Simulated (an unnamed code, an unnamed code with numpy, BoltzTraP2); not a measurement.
# Band extrema and thermoelectric coefficients of TaCuN2, part 2 of 3

How do electrons and holes move in TaCuN2? Find the band edges, their curvature and the transport coefficients against doping.

unnamed code; DFT PBEsol, scalar-relativistic, plane waves, PAW.

So far. Step 6 (Bands over the whole zone): On this path the gap is indirect, 0.37 eV, with the valence top at T and the conduction bottom at L. The least direct gap is 0.76 eV. Step 9 (Effective masses): The refined gap is 0.374 eV, 32 meV under the value on the ground-state mesh, which misses an extremum. Spin–orbit coupling is left out, and with these heavy atoms it can move the edges and change the masses.

## (10) Boltzmann transport at constant relaxation time

Boltzmann transport with one relaxation time: doping only moves the chemical potential, and τ drops out of the Seebeck and Hall coefficients.

This step: DFT PBEsol, scalar-relativistic, plane waves, PAW (unnamed code with numpy post-processing).

This step gave:

```yaml
hole_density_of_states_mass_at_300_k: 0.585 m_e, all valleys
electron_density_of_states_mass_at_300_k: 1.53 m_e, all valleys; rough where light
gap_used: 0.3745 eV
```

Rigid bands, constant relaxation time; rows that the mesh does not resolve are left out; y agrees with x. Transport, by row, the first 40 of 48 rows:

```
T (K)  doping (cm^-3, + holes)  mu - E_VBM (eV)  S x (uV/K)  S z (uV/K)  sigma/tau x (1/(Ω m s))  sigma/tau z (1/(Ω m s))  kappa_e/tau x (W/(m K s))  kappa_e/tau z (W/(m K s))  S² sigma/tau x (W/(m K² s))  S² sigma/tau z (W/(m K² s))  R_H, B along z (cm³/C)  Lorenz number (1e-8 V²/K²)  conductivity mass (m_e)  minority/majority carriers  mean S with tau ~ 1/DOS (uV/K)
  300                 -1.00e21           0.5566       -50.3         -48                  6.70e19                  4.94e19                    4.49e14                    3.30e14                      1.69e11                      1.14e11                 -0.0058                        2.23                    0.461                    5.00e-12                           -33.1
  300                 -3.00e20            0.454      -116.9      -114.9                  2.25e19                  1.71e19                    1.29e14                    9.69e13                      3.08e11                      2.25e11                 -0.0198                        1.91                    0.409                    8.80e-10                           -91.7
  300                 -1.00e20           0.4049      -197.6      -195.3                  7.84e18                  6.02e18                    4.21e13                    3.19e13                      3.06e11                      2.30e11                 -0.0603                        1.78                     0.39                     1.80e-8                          -148.4
  300                 -3.00e19           0.3662      -293.3      -290.7                  2.41e18                  1.86e18                    1.28e13                    9.80e12                      2.07e11                      1.57e11                  -0.202                        1.77                     0.38                     2.60e-7                          -221.7
  300                 -1.00e19           0.3355      -384.6      -381.9                  8.09e17                  6.26e17                    4.34e12                    3.32e12                      1.20e11                      9.13e10                  -0.609                        1.78                    0.377                     2.60e-6                            -304
  300                 -3.00e18           0.3035        -487      -484.3                  2.44e17                  1.89e17                    1.32e12                    1.01e12                      5.78e10                      4.42e10                   -2.03                         1.8                    0.375                     3.00e-5                          -402.7
  300                 -1.00e18           0.2749      -580.8      -578.2                  8.13e16                  6.30e16                    4.60e11                    3.46e11                      2.74e10                      2.10e10                   -6.09                        1.87                    0.375                     2.70e-4                          -493.9
  300                 -1.00e17           0.2159      -728.5      -742.2                  8.59e15                  6.59e15                    2.55e11                    1.42e11                       4.56e9                       3.63e9                     -54                        9.16                    0.365                       0.026                          -499.2
  300                  1.00e17           0.1213       580.1         564                  9.72e15                  5.00e15                    2.37e11                    1.69e11                       3.27e9                       1.59e9                      62                        8.78                    0.355                       0.026                             562
  300                  1.00e18           0.0617         422       424.8                  9.25e16                  4.71e16                    5.23e11                    2.80e11                      1.65e10                       8.49e9                    6.76                        1.91                    0.364                     2.60e-4                           374.2
  300                  3.00e18           0.0317       329.1       332.2                  2.77e17                  1.41e17                    1.53e12                    8.06e11                      3.00e10                      1.56e10                    2.25                        1.85                    0.365                     2.80e-5                           281.9
  300                  1.00e19          -0.0048       230.2       233.5                  9.16e17                  4.68e17                    5.15e12                    2.72e12                      4.86e10                      2.55e10                   0.675                        1.89                    0.368                     2.00e-6                           185.5
  300                  3.00e19           -0.048       147.9       151.7                  2.69e18                  1.39e18                    1.60e13                    8.52e12                      5.89e10                      3.19e10                   0.223                        1.99                    0.375                     1.30e-7                           108.4
  300                  1.00e20          -0.1241          78        82.8                  8.36e18                  4.47e18                    5.50e13                    3.02e13                      5.09e10                      3.06e10                  0.0661                        2.21                    0.399                     2.00e-9                            46.9
  300                  3.00e20          -0.2483        40.7        49.4                  2.15e19                  1.26e19                    1.55e14                    9.77e13                      3.56e10                      3.07e10                  0.0216                        2.45                    0.456                    5.40e-12                            14.5
  300                  1.00e21          -0.4019        55.1          90                  5.01e19                  4.38e19                    4.04e14                    3.57e14                      1.52e11                      3.55e11                 0.00597                         2.7                    0.587                    4.30e-15                           -63.3
  600                 -1.00e21           0.5462       -95.2       -91.2                  6.42e19                  4.69e19                    7.58e14                    5.41e14                      5.81e11                      3.90e11                -0.00581                        1.96                    0.482                     8.80e-7                           -66.5
  600                 -3.00e20           0.4274      -181.3      -177.8                  2.10e19                  1.57e19                    2.17e14                    1.58e14                      6.92e11                      4.98e11                 -0.0197                        1.71                    0.438                     2.90e-5                          -147.2
  600                 -1.00e20           0.3544      -270.3        -267                  7.23e18                  5.44e18                    7.28e13                    5.28e13                      5.28e11                      3.88e11                 -0.0596                        1.66                    0.425                     3.60e-4                          -226.7
  600                 -3.00e19           0.2866      -366.7      -364.8                  2.21e18                  1.67e18                    2.88e13                    1.97e13                      2.97e11                      2.22e11                  -0.195                        2.12                    0.418                      0.0044                          -299.4
  600                 -1.00e19             0.23      -418.7      -427.6                  7.95e17                  5.94e17                    2.92e13                    1.75e13                      1.39e11                      1.09e11                  -0.499                        5.79                        -                       0.038                          -232.9
  600                 -3.00e18           0.1804      -304.6      -357.7                  3.82e17                  2.69e17                    4.89e13                    2.90e13                      3.54e10                      3.45e10                  -0.552                        20.4                        -                        0.25                            85.4
  600                 -1.00e18           0.1575      -144.1      -223.1                  3.24e17                  2.15e17                    5.63e13                    3.52e13                       6.73e9                      1.07e10                 -0.0671                        28.5                        -                        0.61                           219.6
  600                 -1.00e17            0.146       -47.8      -131.4                  3.19e17                  2.04e17                    5.70e13                    3.68e13                       7.27e8                       3.53e9                   0.276                        29.9                        -                        0.95                           261.7
  600                  1.00e17           0.1434         -26      -109.5                  3.20e17                  2.03e17                    5.68e13                    3.70e13                       2.16e8                       2.44e9                   0.352                        29.8                        -                        0.95                           268.9
  600                  1.00e18           0.1319        66.7       -11.2                  3.34e17                  2.04e17                    5.47e13                    3.68e13                       1.49e9                     25400000                   0.656                          28                        -                        0.61                             292
  600                  3.00e18           0.1084       207.3       158.3                  4.11e17                  2.36e17                    4.56e13                    3.25e13                      1.77e10                       5.92e9                   0.943                        19.5                        -                        0.25                           304.1
  600                  1.00e19           0.0561       285.6       286.4                  8.95e17                  4.87e17                    2.83e13                    2.05e13                      7.30e10                      3.99e10                   0.598                        5.64                        -                       0.035                           257.1
  600                  3.00e19          -0.0086         228       241.5                  2.48e18                  1.35e18                    3.55e13                    2.45e13                      1.29e11                      7.88e10                   0.222                        2.52                    0.403                      0.0035                           176.7
  600                  1.00e20          -0.1011       146.1       165.9                  7.73e18                  4.36e18                    1.04e14                    7.50e13                      1.65e11                      1.20e11                   0.067                        2.39                    0.426                     1.70e-4                            92.2
  600                  3.00e20           -0.221        98.1       132.7                  1.97e19                  1.25e19                    3.17e14                    2.56e14                      1.90e11                      2.21e11                  0.0224                        2.85                    0.488                     5.70e-6                            29.5
  600                  1.00e21          -0.3614          95       136.2                  4.54e19                  4.00e19                    7.64e14                    6.39e14                      4.10e11                      7.41e11                 0.00664                        2.76                    0.646                     1.10e-7                           -38.3
  900                 -1.00e21           0.5257        -131      -124.8                  6.07e19                  4.37e19                    1.01e15                    6.77e14                      1.04e12                      6.81e11                 -0.0058                        1.81                    0.512                     8.60e-5                           -93.3
  900                 -3.00e20           0.3851      -221.9      -216.8                  1.97e19                  1.45e19                    3.17e14                    2.18e14                      9.69e11                      6.80e11                 -0.0195                        1.76                    0.472                      0.0018                            -177
  900                 -1.00e20           0.2876      -297.7      -295.1                  6.94e18                  5.12e18                    1.84e14                    1.24e14                      6.15e11                      4.45e11                 -0.0548                        2.88                    0.453                       0.018                            -208
  900                 -3.00e19           0.2013      -284.9        -296                  2.78e18                  2.01e18                    2.60e14                    1.75e14                      2.26e11                      1.76e11                 -0.0992                        10.2                        -                        0.16                           -39.4
  900                 -1.00e19           0.1552      -164.2        -188                  2.03e18                  1.41e18                    3.32e14                    2.32e14                      5.46e10                      4.97e10                 -0.0478                        18.2                        -                         0.5                           109.2
  900                 -3.00e18           0.1359       -86.7      -111.8                  1.92e18                  1.30e18                    3.47e14                    2.48e14                      1.44e10                      1.63e10                 0.00313                        20.4                        -                        0.81                           152.9
  900                 -1.00e18           0.1302       -62.5       -87.1                  1.91e18                  1.29e18                    3.49e14                    2.51e14                       7.46e9                       9.75e9                  0.0197                        20.7                        -                        0.93                           162.8
  900                 -1.00e17           0.1276       -51.6       -75.7                  1.91e18                  1.28e18                    3.49e14                    2.52e14                       5.07e9                       7.33e9                  0.0273                        20.7                        -                        0.99                           166.9
```

Mean of the diagonal. Seebeck coefficient against p-type doping:

| p-type doping (cm^-3) | 300 K (μV/K) | 600 K (μV/K) | 900 K (μV/K) |
| --- | --- | --- | --- |
| 1.0e17 | 575 | -53.8 | -57.1 |
| 1.0e18 | 423 | 40.8 | -45.9 |
| 3.0e18 | 330 | 191 | -21.2 |
| 1.0e19 | 231 | 286 | 59.7 |
| 3.0e19 | 149 | 232 | 192 |
| 1.0e20 | 79.6 | 153 | 221 |
| 3.0e20 | 43.6 | 110 | 179 |
| 1.0e21 | 66.7 | 109 | 148 |

The density of states by energy, zero at the valence-band maximum; read off at these points:

```
energy (eV)  density of states (states/eV/cell)
      -1.50                                6.60
      -1.40                                4.82
      -1.32                                5.37
      -1.30                                4.94
      -1.20                                4.36
      -1.10                                4.18
      -1.00                                4.06
      -0.92                                4.73
      -0.90                                4.52
      -0.80                                3.75
      -0.70                                3.15
      -0.60                                2.91
      -0.50                                1.41
      -0.40                               0.565
      -0.30                               0.104
      -0.20                               0.073
      -0.10                               0.048
       0.00                               0.005
       0.10                                   0
       0.20                                   0
       0.30                                   0
       0.40                               0.076
       0.50                               0.342
       0.60                               0.445
       0.70                               0.530
       0.80                               0.658
       0.90                               0.857
       1.00                                1.07
       1.10                                1.37
       1.20                                2.08
       1.30                                2.62
       1.38                                3.11
       1.40                                3.07
       1.50                                2.68
       1.60                                2.69
       1.70                                2.11
       1.80                                1.38
```

The hot, lightly doped rows show conduction by both carriers. Its onset is set by the gap, which a semilocal level does not get right.

Settings: bands on 18×18×18 points, 3226 star functions (5 a point), sums on 120×120×120; no shift of the gap.

The thermal density-of-states mass of electrons, 1.5 mₑ, differs from 0.96 mₑ from the curvature and the valley count: further valleys within a few kT add their states.

Measured cost of this study's runs, whether or not they are used above (unnamed code, PBEsol, TaCuN2, 4 atoms, cutoff 420 eV), all on 2 threads of Intel Xeon Platinum 8259CL at 2.50GHz (Skylake/Cascade Lake), shared host:

| run | k-mesh | dense mesh | runs | wall time |
| --- | --- | --- | --- | --- |
| SCF | 6×6×6 | – | 1 | 1.7 s |
| cell relaxation | 9×9×9 | – | 1 | 18 s |
| cell relaxation | 15×15×15 | – | 2 | 42 to 65 s each |
| SCF | 15×15×15 | – | 1 | 13 s |
| SCF, dense-mesh levels and bands, from a saved state | 15×15×15 | 18×18×18 | 1 | 24 s |
| SCF and states at listed k-points, from a saved state | 15×15×15 | – | 3 | 13 to 18 s each |

(Part 2 of 3 ends here.)

[Launcher and loader lines and one remark on files are left out of these logs.]

[Logs are printed without paths, hosts, clocks, repeated set-up lines and the standing remarks that a program may print on its own settings, such as how far it seeks lower states.]

[Hosts, paths, dates, database ids (printed as entryN), source tags and the programs' standing remarks are cut or masked in the printed files.]
